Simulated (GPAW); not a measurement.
**Trilayer T-SnS2: surface electronic structure**

How far below the vacuum do the levels of trilayer T-SnS2 lie, and where along the normal do they sit? Spin–orbit coupling is left out of the bands unless a step names it.

Method: DFT, PBEsol, PAW datasets of GPAW, plane waves, scalar-relativistic, in GPAW 26.7.0.

Most raw output is cut from this account.

## 1. The starting structure

The cell holds 9 atoms: 6 S and 3 Sn. Its edges and angles: a = 3.639 Å, b = 3.639 Å, c = 29.670 Å, α = 90.0°, β = 90.0°, γ = 120.0°. It derives from SnS2. How the cell was made: sheets cut from a layered crystal; 3 sheets. Regions: L1, 1 atom (1 S); L2, 1 atom (1 Sn); L3, 1 atom (1 S); mid, 1 atom (1 Sn); rest, 5 atoms (4 S and 1 Sn). Vacuum lies along c.

Coordinates:

```xyz
9
Lattice="3.6390 0.0000 0.0000 -1.8195 3.1515 0.0000 0.0000 0.0000 29.6700" Properties=species:S:1:pos:R:3
S     0.0000    2.1010   22.1700
Sn    0.0000    0.0000   20.7030
S     1.8195    1.0505   19.2360
S     0.0000    2.1010   16.3020
Sn    0.0000    0.0000   14.8350
S     1.8195    1.0505   13.3680
S     0.0000    2.1010   10.4340
Sn    0.0000    0.0000    8.9670
S     1.8195    1.0505    7.5000
```

## 2. Relaxation

Levels and vacuum steps follow bond lengths, so the atoms are relaxed first.

run.py

```python
import json
import numpy as np
from ase import Atoms
from ase.parallel import paropen
from gpaw import GPAW, PW, FermiDirac, Mixer, MixerDif, setup_paths
from ase.constraints import FixAtoms
from ase.optimize import BFGS

setup_paths.insert(0, '.')
atoms = Atoms(['S', 'Sn', 'S', 'S', 'Sn', 'S', 'S', 'Sn', 'S'],
              cell=[[3.639, 0.0, 0.0], [-1.8195, 3.151466, 0.0], [0.0, 0.0, 29.67]],
              scaled_positions=[[0.333333, 0.666667, 0.747219], [0.0, 0.0, 0.697776], [0.666667, 0.333333, 0.648332], [0.333333, 0.666667, 0.549444], [0.0, 0.0, 0.5], [0.666667, 0.333333, 0.450556], [0.333333, 0.666667, 0.351668], [0.0, 0.0, 0.302224], [0.666667, 0.333333, 0.252781]],
              pbc=(True, True, True))
params = dict(mode=PW(420),
              xc='PBEsol',
              kpts={'size': (6, 6, 1), 'gamma': True},
              occupations=FermiDirac(0.02),
              nbands=-9,
              maxiter=200,
              txt='gs.txt',
              mixer=Mixer(0.05, 8, 80))
atoms.calc = calc = GPAW(**params)
opt = BFGS(atoms, trajectory='relax.traj', logfile='relax.log')
done = opt.run(fmax=0.03, steps=45)
atoms.get_potential_energy()
ef = calc.get_fermi_level()
nk, ns = len(calc.get_ibz_k_points()), calc.get_number_of_spins()
out = dict(free=atoms.get_potential_energy(force_consistent=True), ef=ef, nel=calc.get_number_of_electrons(), cell=atoms.cell[:], frac=atoms.get_scaled_positions(wrap=False),
           eig=[[calc.get_eigenvalues(k, s) for k in range(nk)] for s in range(ns)], forces=atoms.get_forces(apply_constraint=False), done=bool(done))
out['v'] = calc.get_electrostatic_potential().mean(axis=(0, 1))
with paropen('out.json', 'w') as f:
    json.dump(out, f, default=lambda a: a.tolist())
```

Started as:

```console
$ gpaw-setup -f PBEsol S > setup.log
$ gpaw-setup -f PBEsol Sn > setup.log
$ OMP_NUM_THREADS=1 mpirun -n 4 gpaw python run.py > run.log
```

Wall time 80 s (4 MPI ranks of Intel Xeon Platinum 8488C (Sapphire Rapids), shared host).

Relaxation path:

```
step  energy less that of the first step (eV)  largest force (eV/Å)
   1                                   0.0000                0.0821
   2                                  -0.0004                0.0810
   3                                  -0.0015                0.0267
```

Final coordinates:

```xyz
9
Lattice="3.6390 0.0000 0.0000 -1.8195 3.1515 0.0000 0.0000 0.0000 29.6700" Properties=species:S:1:pos:R:3
S     0.0000    2.1010   22.1793
Sn    0.0000    0.0000   20.7054
S     1.8195    1.0505   19.2297
S     0.0000    2.1010   16.3091
Sn    0.0000    0.0000   14.8350
S     1.8195    1.0505   13.3609
S     0.0000    2.1010   10.4403
Sn    0.0000    0.0000    8.9646
S     1.8195    1.0505    7.4907
```

A gap read on the k-mesh alone can miss the band edges.

Numbers from this step:

- free energy: -43.06 eV
- Fermi energy: 0.7403 eV
- gap on the k-mesh: 1.471 eV
- ionisation potential, upper face: 6.685 eV
- upper vacuum level less the lowest empty level (Kohn–Sham affinity): 5.214 eV
- ionisation potential, lower face: 6.685 eV

## 3. Bands by layer

This is the main run. States are solved along the surface zone's path and weighed by where they lie along the normal, since photoemission sees the top layers.

run.py

```python
import json
import numpy as np
from ase import Atoms
from ase.parallel import paropen
from gpaw import GPAW, PW, FermiDirac, Mixer, MixerDif, setup_paths

setup_paths.insert(0, '.')
atoms = Atoms(['S', 'Sn', 'S', 'S', 'Sn', 'S', 'S', 'Sn', 'S'],
              cell=[[3.639, 0.0, 0.0], [-1.8195, 3.151466, 0.0], [0.0, 0.0, 29.67]],
              scaled_positions=[[0.333334, 0.666666, 0.747534], [-0.0, 0.0, 0.697858], [0.666666, 0.333334, 0.64812], [0.333333, 0.666667, 0.549685], [0.0, 0.0, 0.5], [0.666667, 0.333333, 0.450315], [0.333334, 0.666666, 0.35188], [0.0, -0.0, 0.302142], [0.666666, 0.333334, 0.252466]],
              pbc=(True, True, True))
params = dict(mode=PW(420),
              xc='PBEsol',
              kpts={'size': (12, 12, 1), 'gamma': True},
              occupations=FermiDirac(0.02),
              nbands=-12,
              maxiter=200,
              txt='gs.txt',
              mixer=Mixer(0.05, 8, 80))
atoms.calc = calc = GPAW(**params)
atoms.get_potential_energy()
ef = calc.get_fermi_level()
nk, ns = len(calc.get_ibz_k_points()), calc.get_number_of_spins()
out = dict(free=atoms.get_potential_energy(force_consistent=True), ef=ef, nel=calc.get_number_of_electrons(), cell=atoms.cell[:], frac=atoms.get_scaled_positions(wrap=False),
           eig=[[calc.get_eigenvalues(k, s) for k in range(nk)] for s in range(ns)], forces=atoms.get_forces(apply_constraint=False))
out['v'] = calc.get_electrostatic_potential().mean(axis=(0, 1))
out['site_potential'] = calc.get_atomic_electrostatic_potentials()
dos = calc.dos(shift_fermi_level=False)
e = ef + np.arange(-30, 12, 0.05)
out['e'], out['dos'] = e - ef, dos.raw_dos(e, width=0.12)
kpts = [[0.333333, 0.333333, 0.0], [0.316667, 0.316667, 0.0], [0.3, 0.3, 0.0], [0.283333, 0.283333, 0.0], ..., [0.35, 0.3, 0.0]]  # list cut here
bands = calc.fixed_density(kpts=kpts, symmetry='off', txt='bands.txt', convergence={'bands': -3})
out['band_e'] = [[bands.get_eigenvalues(k, s) for k in range(len(kpts))] for s in range(ns)]
bands.write('bands.gpw', mode='all')
with paropen('out.json', 'w') as f:
    json.dump(out, f, default=lambda a: a.tolist())
```

The job ended after 10 min (4 MPI ranks; 42 min of CPU time).

This step gave:

```yaml
free_energy: -43.07 eV
fermi_energy: 0.8913 eV
gap_on_the_k_mesh: 1.472 eV
ionisation_potential_upper_face: 6.689 eV
upper_vacuum_level_less_the_lowest_empty_level_kohn_sham_affinity: 5.218 eV
ionisation_potential_lower_face: 6.689 eV
```

A(k,E), total over k along the path and E. Zero: valence-band maximum.

Values in eV⁻¹, 12 rows by 16 columns, each cell a mean:
```
0.8 1.1 1.2 1.6 3.4 2.9 2.1 2.3 2.7 2.4 2.4 2.3 2.2 2.3 1.0 0.8
0.3 0.3 0.3 0.4 0.7 1.9 2.5 2.5 1.2 0.5 0.4 0.6 0.7 0.4 0.2 0.3
1.8 2.0 2.3 2.3 2.3 2.4 2.1 2.3 2.4 2.0 0.8 0.3 0.3 0.4 1.5 1.8
0.9 0.7 0.5 0.4 0.3 0.5 1.1 0.7 0.4 0.8 2.0 2.3 2.1 2.3 1.3 0.9
0.3 0.3 0.4 0.4 0.5 0.7 0.9 0.8 0.7 0.6 0.6 0.7 0.9 0.5 0.3 0.3
2.5 2.6 2.7 3.0 4.6 6.2 8.7 7.2 4.4 3.9 4.0 3.9 3.8 3.3 2.6 2.5
2.8 2.6 3.2 4.4 3.9 5.6 3.6 5.0 6.0 4.1 2.2 2.0 2.1 2.3 2.8 2.8
0.8 2.1 2.7 2.4 4.1 1.4 0.6 0.8 2.5 3.1 4.2 4.4 4.4 3.6 2.1 0.8
4.8 3.7 3.4 3.5 0.9 0.3 0.2 0.2 0.5 2.1 1.6 0.9 0.9 1.9 3.5 4.8
2.8 2.6 1.8 0.6 0.5 0.8 0.9 0.9 0.7 0.5 1.6 2.3 2.2 2.3 2.7 2.8
0.3 0.4 0.6 1.9 2.2 1.8 1.7 1.8 2.0 2.2 1.0 0.5 0.7 0.6 0.4 0.3
0.6 1.6 2.2 0.8 0.3 0.2 0.2 0.2 0.2 0.4 1.8 2.1 1.4 1.3 1.0 0.6
```
Columns: k along the path (Å⁻¹) from 0 to 2.72; rows upwards: E (eV) from -6.82 to 5.36.

A(k,E), top over k along the path and E. Zero: valence-band maximum.

Ten even steps from '_' (0.03 eV⁻¹) to '@' (2.21 eV⁻¹), each cell a mean:
```
__..........::==++==----------::..::::........__..::....____
________________..--::______..----::::::::::----::__________
____________________::::::::::..____________________________
________________........::::....____________________________
....::::::------------::::::::----::..________________......
............________..::::::..____..::::..________..::::::..
______________________________________..::--::::::::..______
__________________________________________....::..__________
____________________________________________________________
________..........::--==++==------::::::..........__________
----------::--==++****%%@@@@**==------==========++==--------
----::::::--==++====**++==++####++--::::::::::::::::--------
......::::----::::++--......--==++++==::..........____......
______::::....::++::__________::::::--++++++======--::______
__..::::..::--++::______________::::....::::::----==----..__
====--------==..__________________::::..__________..----====
**++==----::..______________________..::::..________..--++**
....::....______________________________::::::::::::--::....
______________....::::::::::::::::..________........________
____________::--::..............::::::..____________________
________::--..______________________..--::__________________
__..::--::______________________________::--::::::::......__
```
Columns: k along the path (Å⁻¹) from 0 to 2.72; rows upwards: E (eV) from -6.82 to 5.36.

A(k,E), middle over k along the path and E. Zero: valence-band maximum.

Ten even steps from '0' (0.04 eV⁻¹) to '9' (3.59 eV⁻¹), each cell a mean:
```
011111133222222111111000121100
000000001210001221112222200000
000000000022122100000000000000
000000000112221100000000000000
111122222221112221100000000111
111110000001111001211000012211
000000000000000000012222220000
000000000000000000000011100000
000000000000000000000000000000
000011122334544333221111100000
222222234568996433334444432222
221112443354345532111122223222
111123222431113355321111100111
000221124300000222344333221000
012212232000000021112233332210
433332320000000001210000013234
543222100000000000121000001345
112210000000000000001222222221
000000001111111111000011110000
000000221111111112200000000000
000012100000000000121000000000
001220000000000000001221111100
```
Columns: k along the path (Å⁻¹) from 0 to 2.72; rows upwards: E (eV) from -6.82 to 5.36.

Peaks of A(k,E) at the labelled points: for each region the eleven nearest the zero at most, each over 6 % of that point's highest, and the highest may be left out; weight and spread sum the levels within three half widths or 0.3 eV, so near peaks share levels. Peaks of the spectral function, the first 40 of 64 rows:

```
point  weight on  E (eV)  A (1/eV)  weight near the peak  rms spread of levels (eV)
    K      total    -3.6     7.927                     9                      0.247
    K      total   -1.16     4.144                     4                      0.204
    K      total   -0.78     4.592                     6                      0.321
    K      total   -0.42     4.199                     4                      0.189
    K      total    2.22     2.131                     2                      0.194
    K      total    2.58     2.342                     3                      0.316
    K      total    2.96     2.128                     2                      0.193
    K        top   -3.74     1.814                 1.908                      0.229
    K        top   -1.14     0.757                 0.908                      0.194
    K        top   -0.78     1.167                 1.214                      0.282
    K        top     2.6     0.652                 0.663                      0.275
    K     middle   -3.94     2.087                 2.363                       0.21
    K     middle   -3.56     2.569                 2.813                      0.269
    K     middle   -1.18      1.41                 0.841                      0.083
    K     middle    -0.4     1.447                 0.871                      0.076
    K     middle     2.2      0.78                 0.452                      0.048
    K     middle    2.98     0.774                  0.45                      0.048
    Γ      total   -5.46     2.086                     2                      0.193
    Γ      total    -5.1     2.281                     3                      0.327
    Γ      total    -4.7      2.06                     2                      0.208
    Γ      total   -1.62     2.308                     1                          0
    Γ      total   -0.56     12.18                    14                      0.249
    Γ      total    -0.2     12.79                    13                      0.202
    Γ      total    2.16     2.196                     2                      0.221
    Γ      total    2.58     2.427                     3                      0.358
    Γ      total       3     2.459                     2                      0.218
    Γ      total    3.68     5.053                     3                      0.023
    Γ      total    5.26      4.66                     3                      0.047
    Γ        top    -5.1     0.654                 0.684                      0.286
    Γ        top   -4.72      0.45                 0.533                      0.201
    Γ        top    -1.6     0.422                 0.168                          0
    Γ        top   -0.54     2.424                 2.818                      0.264
    Γ        top    -0.2     2.508                 2.521                      0.198
    Γ        top    2.16     0.495                 0.552                      0.214
    Γ        top    2.58     0.709                 0.717                      0.316
    Γ        top       3     0.486                 0.508                      0.204
    Γ        top    3.68     1.106                 0.655                      0.019
    Γ        top    5.28     1.128                 0.735                       0.05
    Γ     middle   -5.48     0.747                 0.446                      0.061
    Γ     middle   -4.68     0.714                  0.42                      0.068
```

The planar mean, electrostatic potential oscillates, so the rows of the table below give means over windows of 1 Å about each position, cut where the curve ends. Its maxima inside the range that stand out by 2 % of the span (Å: eV): 8.1: -4.36, 9.8: -4.34, 12.0: 5.94, 14.0: -4.37, 15.7: -4.37, 17.7: 5.94, 19.9: -4.34, 21.5: -4.36. Its minima: 7.5: -12.8, 9.0: -15.8, 10.4: -12.8, 13.4: -12.8, 14.8: -15.8, 16.3: -12.8, 19.3: -12.8, 20.7: -15.8, 22.1: -12.8.

From the valence-band maximum. Planar mean, electrostatic potential against z; means over each step:

```
z (Å)  planar mean, electrostatic potential (eV)
    0                                       6.69
    1                                       6.69
    2                                       6.69
    3                                       6.69
    4                                       6.69
    5                                       6.67
    6                                       6.13
    7                                      -2.70
    8                                      -7.38
    9                                      -12.5
   10                                      -7.68
   11                                      -1.49
   12                                       5.46
   13                                      -4.87
   14                                      -7.07
   15                                      -12.1
   16                                      -8.32
   17                                      0.636
   18                                       5.19
   19                                      -6.64
   20                                      -7.33
   21                                      -11.1
   22                                      -8.66
   23                                       2.41
   24                                       6.49
   25                                       6.68
   26                                       6.69
   27                                       6.69
   28                                       6.69
   29                                       6.69
```

The DOS has structure finer than the step of the table below, so its rows give means over 0.5 eV, whole bins alone (the curve runs from -22.2 to 5.03 eV). Peaks (eV: height): -20.67: 107, -11.07: 15.0, -0.37: 15.3.

DOS against E, zero at the valence-band maximum; means over each step:

E (eV), DOS (states/eV/cell) and a bar:
```
    -21.5          0 
    -21.0         24 ####################
    -20.5         36 ##############################
    -20.0          0 
    -19.5          0 
    -19.0          0 
    -18.5          0 
    -18.0          0 
    -17.5          0 
    -17.0          0 
    -16.5          0 
    -16.0          0 
    -15.5          0 
    -15.0          0 
    -14.5          0 
    -14.0          0 
    -13.5          2 #
    -13.0          2 ##
    -12.5          2 ##
    -12.0          4 ###
    -11.5          6 #####
    -11.0          8 ######
    -10.5          0 
    -10.0          0 
     -9.5          0 
     -9.0          0 
     -8.5          0 
     -8.0          0 
     -7.5          0 
     -7.0          3 ###
     -6.5          3 ##
     -6.0          2 ##
     -5.5          2 ##
     -5.0          1 #
     -4.5          3 ##
     -4.0          5 ####
     -3.5          4 ###
     -3.0          5 ####
     -2.5          7 ######
     -2.0          6 #####
     -1.5          5 ####
     -1.0          8 #######
     -0.5         13 ###########
      0.0          5 ####
      0.5          0 
      1.0          0 
      1.5          1 #
      2.0          3 ##
      2.5          5 ####
      3.0          3 ###
      3.5          0 
      4.0          0 
      4.5          2 ##
```

(Part 1 of 2 ends here.)

[Logs are printed without paths, hosts, clocks, repeated set-up lines and the standing remarks that a program may print on its own settings, such as how far it seeks lower states.]

[Hosts, paths, dates, database ids (printed as entryN), source tags and the programs' standing remarks are cut or masked in the printed files.]

[Maps of the electrostatic potential energy from the unnamed code leave out the sawtooth potential of an applied field or a dipole correction, so their vacuum need not be flat; work functions include it.]
